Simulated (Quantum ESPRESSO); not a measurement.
# CuF2: which magnetic order is lowest, part 2 of 3

Does CuF2 prefer parallel or opposed moments, or none?

Quantum ESPRESSO 7.5; PBE with U = 6 eV on Cu d (ortho-atomic projectors); plane waves with GBRV 1.5 PBE potentials, no spin-orbit coupling.

So far, absolute magnetization (μB): step 2 (start 1: ferro ++) 2.11.

**3. Run 2 (antiferro +−)**

pw.in

```
&CONTROL
  calculation = 'scf'
  prefix = 'pwscf'
  outdir = './tmp'
  pseudo_dir = './pseudo'
  disk_io = 'nowf'
/
&SYSTEM
  ibrav = 0
  celldm(1) = 8
  nat = 6
  ntyp = 3
  ecutwfc = 40
  ecutrho = 280
  nbnd = 44
  occupations = 'smearing'
  smearing = 'fd'
  degauss = 0.00367493
  nspin = 2
  starting_magnetization(1) = 0.0526
  starting_magnetization(2) = -0.0526
  starting_magnetization(3) = 0
/
&ELECTRONS
  conv_thr = 1.2d-08
  electron_maxstep = 150
  mixing_beta = 0.3
/
ATOMIC_SPECIES
Cu1    63.5460 cu_pbe_v1.2.uspp.F.UPF
Cu2    63.5460 cu_pbe_v1.2.uspp.F.UPF
F      18.9984 f_pbe_v1.4.uspp.F.UPF
CELL_PARAMETERS alat
   0.7842363417197    0.0000000000000    0.0000000000000
   0.0000000000000    1.0724195757251    0.0000000000000
  -0.6583022279400    0.0000000000000    1.0768918614287
ATOMIC_POSITIONS crystal
Cu1     0.0000000000    0.0000000000    0.0000000000
Cu2     0.0000000000    0.5000000000    0.5000000000
F       0.2560000000    0.3000000000    0.3000000000
F       0.7440000000    0.8000000000    0.2000000000
F       0.7440000000    0.7000000000    0.7000000000
F       0.2560000000    0.2000000000    0.8000000000
K_POINTS automatic
8 8 8 0 0 0
HUBBARD {ortho-atomic}
U Cu1-3d 6.0000
U Cu2-3d 6.0000
```

Started as:

```console
$ OMP_NUM_THREADS=1 mpirun -n 4 pw.x -nk 4 -in pw.in > pw.out
```

The log of the run:

```text
[banner, memory and clock lines left out]
Program PWSCF v.7.5 starts

     Message from routine setup:
     using ibrav=0 with symmetry is DISCOURAGED, use correct ibrav instead

     bravais-lattice index     =            0
     lattice parameter (alat)  =       8.0000  a.u.
     unit-cell volume          =     463.7178 (a.u.)^3
     number of atoms/cell      =            6
     number of atomic types    =            3
     number of electrons       =        66.00
     number of Kohn-Sham states=           44
     kinetic-energy cutoff     =      40.0000  Ry
     charge density cutoff     =     280.0000  Ry
     scf convergence threshold =      1.2E-08
     mixing beta               =       0.3000
     number of iterations used =            8  plain     mixing
     Exchange-correlation=  SLA  PW   PBX  PBC
                           (   1   4   3   4   0   0   0)
     Hubbard projectors: ortho-atomic
     Hubbard parameters of DFT+U (Dudarev formulation) in eV:
     U(Cu1-3d) =  6.0000
     U(Cu2-3d) =  6.0000

     Internal variables: lda_plus_u =T, lda_plus_u_kind = 0

     Internal variables: orbital_resolved =F, hub_pot_fix =F, apply_U = F

     celldm(1)=   8.000000  celldm(2)=   0.000000  celldm(3)=   0.000000
     celldm(4)=   0.000000  celldm(5)=   0.000000  celldm(6)=   0.000000

     crystal axes: (cart. coord. in units of alat)
               a(1) = (   0.784236   0.000000   0.000000 )
               a(2) = (   0.000000   1.072420   0.000000 )
               a(3) = (  -0.658302   0.000000   1.076892 )

     reciprocal axes: (cart. coord. in units 2 pi/alat)
               b(1) = (  1.275126 -0.000000  0.779482 )
               b(2) = (  0.000000  0.932471 -0.000000 )
               b(3) = (  0.000000  0.000000  0.928598 )

     PseudoPot. # 1 for Cu read from file:
     cu_pbe_v1.2.uspp.F.UPF
     Pseudo is Ultrasoft + core correction, Zval = 19.0

     PseudoPot. # 2 for Cu read from file:
     cu_pbe_v1.2.uspp.F.UPF
     Pseudo is Ultrasoft + core correction, Zval = 19.0

     PseudoPot. # 3 for F  read from file:
     f_pbe_v1.4.uspp.F.UPF
     Pseudo is Ultrasoft, Zval =  7.0

     atomic species   valence    mass     pseudopotential
     Cu1              19.00    63.54600     Cu( 1.00)
     Cu2              19.00    63.54600     Cu( 1.00)
     F                 7.00    18.99840     F ( 1.00)

     Starting magnetic structure
     atomic species   magnetization
     Cu1             0.053
     Cu2            -0.053
     F               0.000

      2 Sym. Ops., with inversion, found

   Cartesian axes

     site n.     atom                  positions (alat units)
         1        Cu1    tau(   1) = (   0.0000000   0.0000000   0.0000000  )
         2        Cu2    tau(   2) = (  -0.3291511   0.5362098   0.5384459  )
         3        F      tau(   3) = (   0.0032738   0.3217259   0.3230676  )
         4        F      tau(   4) = (   0.4518114   0.8579357   0.2153784  )
         5        F      tau(   5) = (   0.1226603   0.7506937   0.7538243  )
         6        F      tau(   6) = (  -0.3258773   0.2144839   0.8615135  )

     number of k points=   260  Fermi-Dirac smearing, width (Ry)=  0.0037

     Number of k-points >= 100: set verbosity='high' to print them.

     Dense  grid:    36723 G-vectors     FFT dimensions: (  36,  45,  54)

     Smooth grid:    15901 G-vectors     FFT dimensions: (  25,  36,  45)

     Generating pointlists ...
     new r_m :   0.1858 (alat units)  1.4865 (a.u.) for type    1
     new r_m :   0.1858 (alat units)  1.4865 (a.u.) for type    2
     new r_m :   0.1858 (alat units)  1.4865 (a.u.) for type    3

     Initial potential from superposition of free atoms

     starting charge      64.0000, renormalised to      66.0000

     STARTING HUBBARD OCCUPATIONS:

     =================== HUBBARD OCCUPATIONS ===================
     ------------------------ ATOM    1 ------------------------
     Tr[ns(  1)] (up, down, total) =   5.00000  3.00000  8.00000
     Atomic magnetic moment for atom   1 =   2.00000
     [... lines left out ...]
     ------------------------ ATOM    2 ------------------------
     Tr[ns(  2)] (up, down, total) =   3.00000  5.00000  8.00000
     Atomic magnetic moment for atom   2 =  -2.00000
     [... lines left out ...]
     Number of occupied Hubbard levels =   16.0000

     Atomic wfc used for Hubbard projectors are orthogonalized

     Starting wfcs are   42 randomized atomic wfcs +    2 random wfcs

     Self-consistent Calculation

     iteration #  1     ecut=    40.00 Ry     beta= 0.30
     Davidson diagonalization with overlap
     ethr =  1.00E-02,  avg # of iterations =  5.5

     =================== HUBBARD OCCUPATIONS ===================
     ------------------------ ATOM    1 ------------------------
     Tr[ns(  1)] (up, down, total) =   4.91827  4.10305  9.02132
     Atomic magnetic moment for atom   1 =   0.81522
     [... lines left out ...]
     ------------------------ ATOM    2 ------------------------
     Tr[ns(  2)] (up, down, total) =   4.10308  4.91833  9.02141
     Atomic magnetic moment for atom   2 =  -0.81525
     [... lines left out ...]
     Number of occupied Hubbard levels =   18.0427

     Threshold (ethr) on eigenvalues was too large:
     Diagonalizing with lowered threshold

     Davidson diagonalization with overlap
     ethr =  9.27E-04,  avg # of iterations =  1.0

     total energy              =   -1001.76158960 Ry
     estimated scf accuracy    <       0.70299840 Ry

     total magnetization       =    -0.00 Bohr mag/cell
     absolute magnetization    =     1.97 Bohr mag/cell

     iteration #  2     ecut=    40.00 Ry     beta= 0.30
     Davidson diagonalization with overlap
     ethr =  1.07E-03,  avg # of iterations =  2.0

     total energy              =   -1001.92162466 Ry
     estimated scf accuracy    <       0.06646607 Ry

     total magnetization       =    -0.00 Bohr mag/cell
     absolute magnetization    =     1.87 Bohr mag/cell

     [... further iterations left out ...]

     iteration # 15     ecut=    40.00 Ry     beta= 0.30
     Davidson diagonalization with overlap
     ethr =  2.64E-11,  avg # of iterations =  2.3

     total energy              =   -1001.93012515 Ry
     estimated scf accuracy    <       0.00000002 Ry

     total magnetization       =    -0.00 Bohr mag/cell
     absolute magnetization    =     1.94 Bohr mag/cell

     iteration # 16     ecut=    40.00 Ry     beta= 0.30
     Davidson diagonalization with overlap
     ethr =  2.64E-11,  avg # of iterations =  2.0

     Magnetic moment per site  (integrated on atomic sphere of radius R)
     atom   1 (R=0.186)  charge= 16.2568  magn=  0.8097
     atom   2 (R=0.186)  charge= 16.2576  magn= -0.8096
     atom   3 (R=0.186)  charge=  6.3423  magn=  0.0011
     atom   4 (R=0.186)  charge=  6.3418  magn= -0.0011
     atom   5 (R=0.186)  charge=  6.3423  magn=  0.0011
     atom   6 (R=0.186)  charge=  6.3418  magn= -0.0011

     End of self-consistent calculation

     =================== HUBBARD OCCUPATIONS ===================
     ------------------------ ATOM    1 ------------------------
     Tr[ns(  1)] (up, down, total) =   4.96584  4.14868  9.11452
     Atomic magnetic moment for atom   1 =   0.81716
     [... lines left out ...]
     ------------------------ ATOM    2 ------------------------
     Tr[ns(  2)] (up, down, total) =   4.14868  4.96584  9.11453
     Atomic magnetic moment for atom   2 =  -0.81716
     [... lines left out ...]
     Number of occupied Hubbard levels =   18.2291

     Number of k-points >= 100: set verbosity='high' to print the bands.

     the Fermi energy is     6.3189 ev

!    total energy              =   -1001.93012518 Ry
     estimated scf accuracy    <          3.5E-09 Ry
     smearing contrib. (-TS)   =      -0.00000000 Ry
     internal energy E=F+TS    =   -1001.93012518 Ry

     The total energy is F=E-TS. E is the sum of the following terms:
     one-electron contribution =    -791.61350652 Ry
     hartree contribution      =     426.25806625 Ry
     xc contribution           =    -115.06361311 Ry
     ewald contribution        =    -521.60838012 Ry
     Hubbard energy            =       0.09730833 Ry

     total magnetization       =     0.00 Bohr mag/cell
     absolute magnetization    =     1.94 Bohr mag/cell

     convergence has been achieved in  16 iterations
```

Elapsed: 5.5 min, on 4 MPI ranks of Arm Neoverse V1, shared host; peak memory 1.2 GiB.

Spin moment in the atom's sphere by atom:

```csv
atom,spin moment in the atom's sphere (μB)
Cu1,0.810
Cu2,-0.810
F3,0.001
F4,-0.001
F5,0.001
F6,-0.001
```

Numbers from this step:

```
smearing term TS       : 4.81e-14 eV
magnetization          : 0 μB
absolute magnetization : 1.942 μB
final state            : antiferromagnetic
```

**4. Run 3 (antiferro q=(1/2,1/2,0) +−+−)**

This order needs a doubled cell of 12 atoms. The wavevector q is in fractions of the reciprocal vectors of the crystal's primitive cell, as the cells of these inputs are built from it; moments change sign between cells as cos(2π q·R).

pw.in

```
&CONTROL
  calculation = 'scf'
  prefix = 'pwscf'
  outdir = './tmp'
  pseudo_dir = './pseudo'
  disk_io = 'nowf'
/
&SYSTEM
  ibrav = 0
  celldm(1) = 8
  nat = 12
  ntyp = 3
  ecutwfc = 40
  ecutrho = 280
  nbnd = 83
  occupations = 'smearing'
  smearing = 'fd'
  degauss = 0.00367493
  nspin = 2
  starting_magnetization(1) = 0.0526
  starting_magnetization(2) = -0.0526
  starting_magnetization(3) = 0
/
&ELECTRONS
  conv_thr = 2.4d-08
  electron_maxstep = 150
  mixing_beta = 0.3
/
ATOMIC_SPECIES
Cu1    63.5460 cu_pbe_v1.2.uspp.F.UPF
Cu2    63.5460 cu_pbe_v1.2.uspp.F.UPF
F      18.9984 f_pbe_v1.4.uspp.F.UPF
CELL_PARAMETERS alat
   1.5684726834394    0.0000000000000    0.0000000000000
   0.7842363417197    1.0724195757251    0.0000000000000
  -0.6583022279400    0.0000000000000    1.0768918614287
ATOMIC_POSITIONS crystal
Cu1     0.0000000000    0.0000000000    0.0000000000
Cu2     0.5000000000    0.0000000000    0.0000000000
Cu1     0.7500000000    0.5000000000    0.5000000000
Cu2     0.2500000000    0.5000000000    0.5000000000
F       0.9780000000    0.3000000000    0.3000000000
F       0.4780000000    0.3000000000    0.3000000000
F       0.9720000000    0.8000000000    0.2000000000
F       0.4720000000    0.8000000000    0.2000000000
F       0.0220000000    0.7000000000    0.7000000000
F       0.5220000000    0.7000000000    0.7000000000
F       0.0280000000    0.2000000000    0.8000000000
F       0.5280000000    0.2000000000    0.8000000000
K_POINTS automatic
4 8 8 0 0 0
HUBBARD {ortho-atomic}
U Cu1-3d 6.0000
U Cu2-3d 6.0000
```

The log of the run:

```text
     [... lines left out ...]
Program PWSCF v.7.5 starts
     [... lines left out ...]
     number of atoms/cell      =           12
     [... lines left out ...]
     number of electrons       =       132.00
     number of Kohn-Sham states=           83
     kinetic-energy cutoff     =      40.0000  Ry
     charge density cutoff     =     280.0000  Ry
     scf convergence threshold =      2.4E-08
     [... lines left out ...]
      2 Sym. Ops. (no inversion) found ( 1 have fractional translation)
     [... lines left out ...]
     number of k points=    86  Fermi-Dirac smearing, width (Ry)=  0.0037
     [... lines left out ...]
     iteration # 15     ecut=    40.00 Ry     beta= 0.30
     [... lines left out ...]
     Magnetic moment per site  (integrated on atomic sphere of radius R)
     atom   1 (R=0.186)  charge= 16.2559  magn=  0.8171
     atom   2 (R=0.186)  charge= 16.2559  magn= -0.8171
     atom   3 (R=0.186)  charge= 16.2560  magn=  0.8171
     atom   4 (R=0.186)  charge= 16.2560  magn= -0.8171
     atom   5 (R=0.186)  charge=  6.3436  magn=  0.0776
     atom   6 (R=0.186)  charge=  6.3436  magn= -0.0776
     atom   7 (R=0.186)  charge=  6.3418  magn= -0.0003
     atom   8 (R=0.186)  charge=  6.3418  magn=  0.0003
     atom   9 (R=0.186)  charge=  6.3424  magn=  0.0003
     atom  10 (R=0.186)  charge=  6.3424  magn= -0.0003
     atom  11 (R=0.186)  charge=  6.3430  magn=  0.0776
     atom  12 (R=0.186)  charge=  6.3430  magn= -0.0776
     [... lines left out ...]
     Tr[ns(  1)] (up, down, total) =   4.96740  4.14422  9.11162
     [... lines left out ...]
     Tr[ns(  2)] (up, down, total) =   4.14422  4.96740  9.11162
     [... lines left out ...]
     Tr[ns(  3)] (up, down, total) =   4.96740  4.14422  9.11162
     [... lines left out ...]
     Tr[ns(  4)] (up, down, total) =   4.14422  4.96740  9.11162
     [... lines left out ...]
     the Fermi energy is     5.6659 ev
!    total energy              =   -2003.85724674 Ry
     estimated scf accuracy    <       0.00000001 Ry
     smearing contrib. (-TS)   =      -0.00000000 Ry
     [... lines left out ...]
     total magnetization       =    -0.00 Bohr mag/cell
     absolute magnetization    =     4.06 Bohr mag/cell
     convergence has been achieved in  15 iterations
```

Wall time 11 min (4 MPI ranks); peak memory 1.7 GiB; 43 min of CPU time.

Spin moment in the atom's sphere by atom:

```csv
atom,spin moment in the atom's sphere (μB)
Cu1,0.817
Cu2,-0.817
Cu3,0.817
Cu4,-0.817
F5,0.078
F6,-0.078
F7,0.000
F8,0.000
F9,0.000
F10,0.000
F11,0.078
F12,-0.078
```

Numbers from this step:

| Property | Result |
| --- | --- |
| smearing term TS | 2.72e-11 eV |
| magnetization | 0 μB |
| absolute magnetization | 4.057 μB |
| final state | antiferromagnetic |

**5. Run 4, typed as antiferro q=(0,1/2,0) +−+−**

The cell is doubled to 12 atoms to hold this order.

pw.in

```
&CONTROL
  calculation = 'scf'
  prefix = 'pwscf'
  outdir = './tmp'
  pseudo_dir = './pseudo'
  disk_io = 'nowf'
/
&SYSTEM
  ibrav = 0
  celldm(1) = 8
  nat = 12
  ntyp = 3
  ecutwfc = 40
  ecutrho = 280
  nbnd = 83
  occupations = 'smearing'
  smearing = 'fd'
  degauss = 0.00367493
  nspin = 2
  starting_magnetization(1) = 0.0526
  starting_magnetization(2) = -0.0526
  starting_magnetization(3) = 0
/
&ELECTRONS
  conv_thr = 2.4d-08
  electron_maxstep = 150
  mixing_beta = 0.3
/
ATOMIC_SPECIES
Cu1    63.5460 cu_pbe_v1.2.uspp.F.UPF
Cu2    63.5460 cu_pbe_v1.2.uspp.F.UPF
F      18.9984 f_pbe_v1.4.uspp.F.UPF
CELL_PARAMETERS alat
   0.7842363417197    0.0000000000000    0.0000000000000
   0.0000000000000    2.1448391514502    0.0000000000000
  -0.6583022279400    0.0000000000000    1.0768918614287
ATOMIC_POSITIONS crystal
Cu1     0.0000000000    0.0000000000    0.0000000000
Cu2     0.0000000000    0.5000000000    0.0000000000
Cu1     0.0000000000    0.2500000000    0.5000000000
Cu2     0.0000000000    0.7500000000    0.5000000000
F       0.2560000000    0.1500000000    0.3000000000
F       0.2560000000    0.6500000000    0.3000000000
F       0.7440000000    0.4000000000    0.2000000000
F       0.7440000000    0.9000000000    0.2000000000
F       0.7440000000    0.3500000000    0.7000000000
F       0.7440000000    0.8500000000    0.7000000000
F       0.2560000000    0.1000000000    0.8000000000
F       0.2560000000    0.6000000000    0.8000000000
K_POINTS automatic
8 4 8 0 0 0
HUBBARD {ortho-atomic}
U Cu1-3d 6.0000
U Cu2-3d 6.0000
```

The log of the run:

```text
     [... lines left out ...]
Program PWSCF v.7.5 starts
     [... lines left out ...]
     number of atoms/cell      =           12
     [... lines left out ...]
     number of electrons       =       132.00
     number of Kohn-Sham states=           83
     kinetic-energy cutoff     =      40.0000  Ry
     charge density cutoff     =     280.0000  Ry
     scf convergence threshold =      2.4E-08
     [... lines left out ...]
      2 Sym. Ops. (no inversion) found ( 1 have fractional translation)
     [... lines left out ...]
     number of k points=   102  Fermi-Dirac smearing, width (Ry)=  0.0037
     [... lines left out ...]
     iteration # 15     ecut=    40.00 Ry     beta= 0.30
     [... lines left out ...]
     Magnetic moment per site  (integrated on atomic sphere of radius R)
     atom   1 (R=0.186)  charge= 16.2562  magn=  0.8167
     atom   2 (R=0.186)  charge= 16.2562  magn= -0.8167
     atom   3 (R=0.186)  charge= 16.2562  magn=  0.8167
     atom   4 (R=0.186)  charge= 16.2562  magn= -0.8167
     atom   5 (R=0.186)  charge=  6.3427  magn=  0.0740
     atom   6 (R=0.186)  charge=  6.3427  magn= -0.0740
     atom   7 (R=0.186)  charge=  6.3416  magn= -0.0010
     atom   8 (R=0.186)  charge=  6.3416  magn=  0.0010
     atom   9 (R=0.186)  charge=  6.3416  magn=  0.0010
     atom  10 (R=0.186)  charge=  6.3416  magn= -0.0010
     atom  11 (R=0.186)  charge=  6.3427  magn=  0.0740
     atom  12 (R=0.186)  charge=  6.3427  magn= -0.0740
     [... lines left out ...]
     Tr[ns(  1)] (up, down, total) =   4.96751  4.14474  9.11225
     [... lines left out ...]
     Tr[ns(  2)] (up, down, total) =   4.14474  4.96751  9.11225
     [... lines left out ...]
     Tr[ns(  3)] (up, down, total) =   4.96751  4.14474  9.11225
     [... lines left out ...]
     Tr[ns(  4)] (up, down, total) =   4.14474  4.96751  9.11225
     [... lines left out ...]
     the Fermi energy is     6.4297 ev
!    total energy              =   -2003.85773390 Ry
     estimated scf accuracy    <       0.00000002 Ry
     smearing contrib. (-TS)   =      -0.00000000 Ry
     [... lines left out ...]
     total magnetization       =    -0.00 Bohr mag/cell
     absolute magnetization    =     4.03 Bohr mag/cell
     convergence has been achieved in  15 iterations
```

Elapsed: 11 min, on 4 MPI ranks; peak memory 1.9 GiB.

Read from the output:

```
smearing term TS       : 2.40e-12 eV
magnetization          : 0 μB
absolute magnetization : 4.032 μB
final state            : antiferromagnetic
largest moment         : 0.8167 μB
```

(Part 2 of 3 ends here.)

[Logs and program files are shortened in this print: banners, set-up blocks, solver, clock and traceback lines can be left out without a mark of their own.]

[Logs are printed without paths, hosts, clocks, repeated set-up lines and the standing remarks that a program may print on its own settings, such as how far it seeks lower states.]

[Hosts, paths, dates, database ids (printed as entryN), source tags and the programs' standing remarks are cut or masked in the printed files.]

[Where a cell is said to come from a database of computed structures, the database is the Materials Project.]
